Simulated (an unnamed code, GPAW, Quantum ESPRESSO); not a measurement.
# Monolayer T-MnO2: surface electronic structure, part 8 of 8

Wanted: the bands by layer, the work function or ionisation potential, and valence spectra of monolayer T-MnO2.

unnamed code, Quantum ESPRESSO 7.5 and GPAW 26.7.0; DFT, LDA+U, plane-wave PAW, default files, scalar-relativistic (the session's first sound run).

So far, gap on the k-mesh (eV): step 3 (relaxation, LDA+U) 2.30; step 4 (layer-resolved bands, DOS and potential, LDA+U) 2.26; step 5 (Quantum ESPRESSO: self-consistent run) 2.22; step 9 (GPAW, plane waves, LDA+U, GPAW) 2.42.

### Step 10. GPAW with atomic orbitals

This step: DFT, LDA+U, PAW datasets of GPAW, numerical atomic orbitals (LCAO), scalar-relativistic (GPAW 26.7.0).

An atomic-orbital basis pays off in large cells; this run shows what it costs in accuracy.

run.py reads:

```python
import json
import numpy as np
from ase import Atoms
from ase.parallel import paropen
from gpaw import GPAW, PW, FermiDirac, Mixer, MixerDif, setup_paths

atoms = Atoms(['O', 'Mn', 'O'],
              cell=[[2.855589, -0.0, 0.0], [-1.427794, 2.473012, 0.0], [0.0, 0.0, 16.90055]],
              scaled_positions=[[0.0, 0.0, 0.555051], [0.333333, 0.666667, 0.5], [0.666667, 0.333333, 0.444949]],
              pbc=(True, True, True),
              magmoms=[0.0, 4.0, 0.0])
params = dict(mode='lcao',
              xc='LDA',
              kpts={'size': (18, 18, 1), 'gamma': True},
              occupations=FermiDirac(0.05),
              nbands=-8,
              maxiter=200,
              txt='gs.txt',
              basis='dzp',
              h=0.2,
              mixer=MixerDif(0.05, 8, 80),
              setups={'Mn': ':d,3.9'})
atoms.calc = calc = GPAW(**params)
atoms.get_potential_energy()
ef = calc.get_fermi_level()
nk, ns = len(calc.get_ibz_k_points()), calc.get_number_of_spins()
out = dict(free=atoms.get_potential_energy(force_consistent=True), ef=ef, nel=calc.get_number_of_electrons(), cell=atoms.cell[:], frac=atoms.get_scaled_positions(wrap=False),
           eig=[[calc.get_eigenvalues(k, s) for k in range(nk)] for s in range(ns)], forces=atoms.get_forces(apply_constraint=False), moments=atoms.get_magnetic_moments())
out['v'] = calc.get_electrostatic_potential().mean(axis=(0, 1))
out['site_potential'] = calc.get_atomic_electrostatic_potentials()
dos = calc.dos(shift_fermi_level=False)
e = ef + np.arange(-30, 12, 0.05)
out['e'], out['dos'] = e - ef, dos.raw_dos(e, width=0.15)
kpts = [[0.333333, 0.333333, 0.0], [0.316667, 0.316667, 0.0], [0.3, 0.3, 0.0], [0.283333, 0.283333, 0.0], ..., [0.35, 0.3, 0.0]]  # list cut here
bands = calc.fixed_density(kpts=kpts, symmetry='off', txt='bands.txt')
out['band_e'] = [[bands.get_eigenvalues(k, s) for k in range(len(kpts))] for s in range(ns)]
bands.write('bands.gpw', mode='all')
with paropen('out.json', 'w') as f:
    json.dump(out, f, default=lambda a: a.tolist())
```

Run with:

```bash
OMP_NUM_THREADS=1 mpirun -n 8 gpaw python run.py > run.log
```

Numbers of over 12 decimals in the logs are rounded to 6 here.

What it wrote:

```text
__  _  _
 | _ |_)|_||  |
 |__||  | ||/\| - 26.7.0

units:  Angstrom and eV
cores:  8
OpenMP: True

Versions:

Paths:

Git-hashes:

OMP_NUM_THREADS: 1

Environment variables:
  GPAW_CPUPY:          False
  GPAW_DEBUG:          False
  GPAW_MPI_BACKEND:    cgpaw
  GPAW_MPI_OPTIONS:    None
  GPAW_NO_C_EXTENSION: False
  GPAW_NO_GPU_MPI:     False
  GPAW_TRACE:          False
  GPAW_USE_GPUS:       False

Input parameters:
  mode=LCAO(),
  basis={'default': 'dzp'},
  h=0.2,
  kpts=MonkhorstPack(size=(18, 18, 1), gamma=True),
  maxiter=200,
  mixer=Pulay(name='pulay', nmaxold=8, beta=0.05, weight=80, sigma=0.015, g_ss=None),
  nbands=-8,
  occupations=Occupations(name='fermi-dirac', width=0.05, fixmagmom=False),
  setups={'Mn': ':d,3.9'},
  xc=XC(name='LDA')

       O
        Mn
           O

Atoms  # Å, Bohr magnetons
|   | symbol |         x |        y |        z |    initial magnetic moments |
|---|--------|-----------|----------|----------|-----------------------------|
| 0 |      O |  0.000000 | 0.000000 | 9.380667 | ( 0.0000,  0.0000,  0.0000) |
| 1 |     Mn | -0.000001 | 1.648675 | 8.450275 | ( 0.0000,  0.0000,  4.0000) |
| 2 |      O |  1.427796 | 0.824337 | 7.519883 | ( 0.0000,  0.0000,  0.0000) |

Unit cell  # Å
| periodic |         x |         y |         z |   lengths |     angles |
|----------|-----------|-----------|-----------|-----------|------------|
|      yes |  2.855589 | -0.000000 |  0.000000 |  2.855589 |  90.000000 |
|      yes | -1.427794 |  2.473012 |  0.000000 |  2.855588 |  90.000000 |
|      yes |  0.000000 |  0.000000 | 16.900550 | 16.900550 | 119.999997 |

Number of symmetries: 1
Symmetry operations  # r_c * U_cc + t_c -> r_c
|   | kind |            matrix            |
|---|------|------------------------------|
| 0 |  E   |  1, 0, 0,  0, 1, 0,  0, 0, 1 |

BZ-sampling:
  Number of BZ points: 324
  Number of IBZ points: 164

  Monkhorst-Pack size: [18, 18, 1]
  Monkhorst-Pack shift: [0.027778, 0.027778, 0.0]

K-points  # in reciprocal-cell coordinates
|     |                                coordinates |     weight |
|-----|--------------------------------------------|------------|
|   0 | ( -0.00000000,  -0.00000000,   0.00000000) | 0.00308642 |
|   1 | ( -0.00000000,   0.05555556,   0.00000000) | 0.00617284 |
|   2 | ( -0.00000000,   0.11111111,   0.00000000) | 0.00617284 |
|   3 | ( -0.00000000,   0.16666667,   0.00000000) | 0.00617284 |
|   4 | ( -0.00000000,   0.22222222,   0.00000000) | 0.00617284 |
|   5 | ( -0.00000000,   0.27777778,   0.00000000) | 0.00617284 |
[...]
| ... |                                            |            |
[...]
basis functions: 55
Spin-components: 2 (collinear spins)
Bands:           23
Projectors:      16
Spin-degeneracy: 1
Datatype:        <class 'complex'>

  Storage: CPU
  Wave functions: 6_638_720 bytes (829_840 per core)

Parallelization:
  kpt:    8
  domain: 1
  band:   1

Density:
  Valence electrons: 27.0
  Components: 2
  Grid points: [12 12 84]
  Charge: 0.0  # |e|

Potential:
  Grid points: [12 12 84]

species:
  O:
    name:    Oxygen
    Z:       8.0
    valence: 6
    core:    2
    charge:  0.0  # [|e|]
    file:    O.LDA.gz
    compensation charges:
      type: gauss
      rc: 0.21  # [Å]
      lmax: 2
    cutoffs:
      filter: 1.17  # [Å]
      core: 0.83  # [Å]
    projectors
    | kind |    occ | energy [eV] | rcut [Å] |
    |------|--------|-------------|----------|
    |   2s |  2.000 |     -23.752 |    0.688 |
    |   2p |  4.000 |      -9.195 |    0.598 |
    |    s |        |       3.459 |    0.688 |
    |    p |        |      18.016 |    0.598 |
    |    d |        |       0.000 |    0.619 |

    LCAO basis set for O:
      Name: dzp
      File: O.dzp.basis.gz
      Number of radial functions: 5
      Number of spherical harmonics: 13
        l=0, rc=4.3438 Bohr: 2s-sz confined orbital
[...]
l=2, rc=5.3906 Bohr: 3d-sz confined orbital
        l=0, rc=2.0000 Bohr: 3s-dz split-valence wave
        l=0, rc=5.3906 Bohr: 4s-dz split-valence wave
        l=1, rc=2.2812 Bohr: 3p-dz split-valence wave
        l=1, rc=7.6719 Bohr: 4p-dz split-valence wave
        l=2, rc=3.2656 Bohr: 3d-dz split-valence wave
        l=1, rc=9.0938 Bohr: p-type Gaussian polarization
      Number of RI-basis functions 0

Reference energy: -35511.288111  # eV

eigensolver:
  <gpaw.new.lcao.eigensolver.LCAOEigensolver object at 0x49042a569e80>
density mixing:
  Pulay-Mixer
  Linear mixing parameters: 0.05
  Old densities: 8
  Fourier metric: weight=80, sigma=0.015

occupation numbers:
  Fermi-Dirac:
    width: 0.0500  # eV

FastPoissonSolver using
    Stencil: 8*3+1=25 point O(h^6) finite-difference Laplacian
    FFT axes: [np.int64(0), np.int64(1), np.int64(2)]
    FST axes: []

xc functional:
  name: None
interpolation: tri-quintic # 5. degree polynomial

convergence criteria:
- Maximum [total energy] change in last 3 cyles: 0.0005 eV / valence electron
- Maximum integral of absolute [dens]ity change: 0.0001 electrons / valence electron
- Maximum integral of absolute [eigenst]ate change: 4e-08 eV^2 / valence electron
maximum number of iterations: 200

SCF iterations
|iter     |      energy | eigst |  dens |  magmom |
|---------|-------------|-------|-------|---------|
|iter:   1|  -22.115926 |      c|       |  +3.9268|
|iter:   2|  -22.017908 |      c| -1.06 |  +3.8804|
|iter:   3|  -22.025331 |      c| -1.12 |  +3.7002|
|iter:   4|  -22.364714 |      c| -1.33 |  +3.3464|
|iter:   5|  -22.398824 |      c| -1.43 |  +3.0845|
|iter:   6|  -22.416263 |      c| -1.90 |  +3.0336|
|iter:   7|  -22.436823 |      c| -2.03 |  +2.9824|
|iter:   8|  -22.444275 |      c| -2.04 |  +2.9967|
|iter:   9|  -22.444703c|      c| -2.47 |  +3.0012|
|iter:  10|  -22.445832c|      c| -2.53 |  +3.0005|
|iter:  11|  -22.445934c|      c| -2.93 |  +3.0001|
|iter:  12|  -22.445852c|      c| -3.05 |  +3.0013|
|iter:  13|  -22.445870c|      c| -3.35 |  +3.0016|
|iter:  14|  -22.445881c|      c| -3.53 |  +3.0001|
|iter:  15|  -22.445881c|      c| -4.50c|  +2.9999|

Converged in 15 steps
Energy contributions relative to reference atoms: (reference = -35511.288111)

Energy contributions:
  Kinetic:          29.766484
  Coulomb:         -29.277119
  Zero:              1.168633
  External:          0.000000
  Xc:              -24.103879
  Entropy:          -0.000000
  Spinorbit:         0.000000
  ----------------------------
  Free energy:     -22.445881
  Extrapolated:    -22.445881

dipole moment: (-5.712285, -5.963822, 0.000000)  # |e|*Ang

Total magnetic moment: (0.000000, 0.000000, 2.999912)

Local magnetic moments
|        x |        y |         z |
|----------|----------|-----------|
| 0.000000 | 0.000000 | -0.059470 |  # O    0
| 0.000000 | 0.000000 |  3.111889 |  # Mn   1
| 0.000000 | 0.000000 | -0.059470 |  # O    2

Fermi level: -4.492
Eigenvalues  # (at kpt = [-0.000, -0.000, 0.000])
| band index |      eig [eV] | occ [0-1] |      eig [eV] | occ [0-1] |
|------------|---------------|-----------|---------------|-----------|
|          0 |       -85.868 |     1.000 |       -82.463 |     1.000 |
|        ... |               |           |               |           |
|          6 |       -11.743 |     1.000 |        -9.645 |     1.000 |
|          7 |       -11.444 |     1.000 |        -9.629 |     1.000 |
|          8 |       -11.434 |     1.000 |        -9.570 |     1.000 |
|          9 |        -9.143 |     1.000 |        -6.509 |     1.000 |
|         10 |        -9.136 |     1.000 |        -6.140 |     1.000 |
[...]
|         19 |         6.433 |     0.000 |         6.793 |     0.000 |
|         20 |        10.735 |     0.000 |        10.995 |     0.000 |
|        ... |               |           |               |           |
|         22 |        15.131 |     0.000 |        15.773 |     0.000 |

Gap: 2.303 eV
Transition (v -> c):
  (s=0, k=57, n=14, [0.17, 0.17, 0.00]) -> (s=0, k=90, n=15, [0.28, -0.00, 0.00])
Direct/indirect transitions are different
Direct gap: 2.425 eV
Transition at: (s=0, k=85, n=14, [0.28, -0.28, 0.00])

Forces  # eV/Ang
|        x |        y |        z |
|----------|----------|----------|
| -0.00352 |  0.00289 |  0.84469 |  # O    0
|  0.00004 | -0.00002 | -0.00001 |  # Mn   1
|  0.00348 | -0.00287 | -0.84469 |  # O    2

```

This step gave:

```yaml
free_energy: -22.45 eV
fermi_energy: -4.492 eV
site_moments: -0.059, 3.112, -0.059 μB
absolute_magnetization: 3.231 μB
gap_on_the_k_mesh: 2.303 eV
ionisation_potential_upper_face: 8.795 eV
upper_vacuum_level_less_the_lowest_empty_level_kohn_sham_affinity: 6.491 eV
ionisation_potential_lower_face: 8.795 eV
```

A(k,E), total, spin up over k along the path and E. Zero: valence-band maximum.

Ten even steps from '_' (0.0 eV⁻¹) to '@' (5.1 eV⁻¹), each cell a mean:
```
____________________..::--::..______________________________
______________..----++==--==++--------------------::________
++++++++++==--::--::__________::::________..::----==++**++++
..........::--::..______________..--------::..__________....
____________________________________________________________
____________________________________________________________
____________________________________________________________
____________________________________________________________
______..::------==----::..::----==----::____________________
__..--::__..==******##@@@@@@####****++::--::________________
**==....--++--____::--::--::--::____..**--..--==++**********
....::==--..__..--..__________..--::....==**----..__________
------::__..--::____________________::::--------::______::--
______::--::________________________________----==++++==..__
==++++::____________________________________..----++++--====
**--::----::____..::==******++::__________::::....--==******
..--++==--::----++==::..__..::==**++----------==--::::::::..
--::..--==------..________________..==++****----::::....::--
________..--==--__________________::++**==--------..________
______..::----====--....__....--====::____________..--..____
++++==--::....::++##%%%%%%%%%%##++::__________________..==++
..::::::::::::..______..::....__..::::--..__________..--::..
```
Columns: k along the path (Å⁻¹) from 0 to 3.47; rows upwards: E (eV) from -6.58 to 4.09.

Peaks of A(k,E) at the labelled points: for each region the eleven nearest the zero at most, each over 6 % of that point's highest, and the highest may be left out; weight and spread sum the levels within three half widths or 0.3 eV, so near peaks share levels. Peaks of the spectral function, the first 40 of 88 rows:

```tsv
point	weight on	E (eV)	A (1/eV)	weight near the peak	rms spread of levels (eV)
K	total	-6.02	7.992	2	0.002
K	total	-4.32	11.54	4	0.132
K	total	-4.02	4.979	2	0.136
K	total	-3.52	4.649	1	0
K	total	-3.2	8.326	2	0.001
K	total	-1.94	9.04	4	0.099
K	total	-1.76	9.222	4	0.099
K	total	-1.04	8.117	2	0.001
K	total	2.74	8.057	2	0.001
K	total	3.4	4.232	1	0
K	total	4.02	8.052	2	0.001
K	top	-6.02	0.195	0.048	0.002
K	top	-4.32	0.388	0.131	0.128
K	top	-4.02	0.152	0.064	0.136
K	top	-3.2	0.51	0.126	0.001
K	top	-1.94	0.461	0.297	0.089
K	top	-1.76	0.893	0.297	0.089
K	top	-1.04	0.743	0.184	0.001
K	top	2.74	0.533	0.133	0.001
K	top	3.4	0.137	0.031	0
K	top	4.02	0.32	0.079	0.001
K	middle	-6.02	3.581	0.898	0.002
K	middle	-4.32	3.453	1.188	0.133
K	middle	-4.02	1.524	0.54	0.135
K	middle	-3.52	2.797	0.645	0
K	middle	-3.2	3.43	0.816	0.001
K	middle	-1.94	1.68	0.992	0.092
K	middle	-1.76	2.89	0.992	0.092
K	middle	-1.04	2.915	0.722	0.001
K	middle	2.74	2.737	0.675	0.001
K	middle	3.4	2.092	0.494	0
K	middle	4.02	5.368	1.339	0.001
Γ	total	-6.12	4.489	3	0.143
Γ	total	-5.82	8.146	2	0.005
Γ	total	-4.02	10.57	3	0.033
Γ	total	-3.52	8.228	2	0.004
Γ	total	-0.84	7.236	2	0.038
Γ	total	-0.42	14.26	5	0.06
Γ	total	2.98	8.1	2	0
Γ	total	3.64	7.936	2	0.012
```

From the valence-band maximum. The planar mean, electrostatic potential by z:

```tsv
z (Å)	planar mean, electrostatic potential (eV)
0	8.79
1	8.79
2	8.79
3	8.79
4	8.79
5	8.79
6	8.70
7	4.06
8	-10.2
9	-9.55
10	5.55
11	8.73
12	8.79
13	8.79
14	8.79
15	8.79
16	8.79
```

The DOS has structure finer than the step of the table below, so its rows give means over 0.5 eV, whole bins alone (the curve runs from -19.8 to 7.97 eV). Peaks (eV: height): -16.43: 4.63, -3.83: 4.32, -2.03: 3.15, -0.33: 3.17, 2.77: 2.53, 3.37: 4.07, 5.27: 2.80.

DOS against E, zero at the valence-band maximum; means over each step:

```tsv
E (eV)	DOS (states/eV/cell)
-19.5	0
-19.0	0.00196
-18.5	0.314
-18.0	0.647
-17.5	0.853
-17.0	1.54
-16.5	3.86
-16.0	0.778
-15.5	4.0e-5
-15.0	0
-14.5	0
-14.0	0
-13.5	0
-13.0	0
-12.5	0
-12.0	0
-11.5	0
-11.0	0
-10.5	0
-10.0	0
-9.5	0
-9.0	0
-8.5	0
-8.0	0
-7.5	0.00162
-7.0	0.330
-6.5	0.898
-6.0	1.18
-5.5	1.27
-5.0	1.79
-4.5	2.72
-4.0	3.93
-3.5	2.80
-3.0	1.42
-2.5	2.07
-2.0	2.93
-1.5	1.84
-1.0	2.80
-0.5	2.89
0.0	1.12
0.5	0.00262
1.0	0
1.5	0
2.0	0.0479
2.5	1.42
3.0	2.10
3.5	3.25
4.0	2.45
4.5	0.728
5.0	1.52
5.5	2.14
6.0	0.344
6.5	4.0e-5
```

Levels are drawn here with a half width of 0.08 eV, so heights of A(k,E) don't compare between steps with other widths.

### Step 11. The programs side by side

Same cell, functional and SCF mesh; potentials, basis and cutoffs are each program's own. Levels count from each run's own zero. The LCAO run uses a double-zeta polarised basis, which isn't converged: its levels can miss those of plane waves by tenths of an eV or more, filled ones included.

```tsv
quantity	unnamed code	QE	GPAW	GPAW LCAO
ionisation potential, upper face (eV)	8.67	8.67	8.73	8.79
level at K (eV)	-2.00	-2.00	-1.94	-1.96
level at K (eV)	-1.96	-1.98	-1.94	-1.96
level at K (eV)	-1.81	-1.80	-1.71	-1.75
level at K (eV)	-0.83	-0.85	-0.96	-1.03
level at Γ (eV)	-0.89	-0.89	-0.91	-0.90
level at Γ (eV)	-0.58	-0.60	-0.53	-0.53
level at Γ (eV)	-0.49	-0.49	-0.53	-0.49
level at Γ (eV)	-0.17	-0.16	-0.32	-0.37
level at M (eV)	-2.05	-2.05	-2.03	-2.03
level at M (eV)	-1.15	-1.15	-1.06	-1.06
level at M (eV)	-1.11	-1.10	-1.06	-1.06
level at M (eV)	-1.10	-1.10	-1.06	-1.06
```

### Step 12. Summary of results

| Property | Result |
| --- | --- |
| ionisation potential | 8.67 eV |
| electron affinity (Kohn–Sham) | 6.41 eV |

In words: The valence top of monolayer T-MnO2 lies 8.67 eV below the vacuum and the lowest empty level 6.41 eV. The gap on the path is indirect, from a point between K and Γ to a point between Γ and M. The scalar-relativistic gap is 0.47 eV wider than in the crystal as given, the usual direction, since the bands that disperse along the stacking narrow in few sheets; relaxation of the sheet may add to it. At 21.2 eV the valence spectrum has its highest listed peaks within 10.8 eV at 0.4 eV (O 2p), 1.0 eV (O 2p), 2.0 eV (O 2p) and 3.9 eV (O 2p). At 1486.7 eV the valence spectrum has its highest listed peaks within 13 eV at 0.5 eV (O 2p), 1.1 eV (mixed, O 2p leading), 2.0 eV (mixed, Mn 3d leading) and 3.9 eV (Mn 3d), and the deeper O 2s line at 16.6 eV is higher still. The shell named is the one with most of the intensity, cross sections included, not always the one with most states there. In the main run, from 1486.7 eV towards hard X-rays the O 2s share grows by 23 points, as its cross section falls more slowly with photon energy than those of the shells it gains on. The plane-wave programs agree on the ionisation potential, upper face to 0.06 eV. Over the 12 levels in this table, those of QE differ from the unnamed code's by 0.007 eV on average and 0.019 eV at most, matching each to the nearest level within 0.3 eV. Over the 12 levels in this table, those of GPAW differ from the unnamed code's by 0.063 eV on average and 0.153 eV at most, matching each to the nearest level within 0.3 eV. Over the 12 levels in this table, those of GPAW LCAO differ from the unnamed code's by 0.064 eV on average and 0.206 eV at most, matching each to the nearest level within 0.3 eV. The state is magnetic, reached from one typed start. The structure comes from a computed Materials Project entry, not from a measurement. The in-plane lattice is the parent's, not this functional's own, and band edges are sensitive to such strain. The metal moments are parallel here, while many such compounds order antiferromagnetically, which changes gaps and band edges. The affinity uses the Kohn–Sham gap, which is too small, so the true affinity is lower and the true ionisation potential usually higher.

[Logs are printed without paths, hosts, clocks, repeated set-up lines and the standing remarks that a program may print on its own settings, such as how far it seeks lower states.]

[Hosts, paths, dates, database ids (printed as entryN), source tags and the programs' standing remarks are cut or masked in the printed files.]

[Maps of the electrostatic potential energy from the unnamed code leave out the sawtooth potential of an applied field or a dipole correction, so their vacuum need not be flat; work functions include it.]
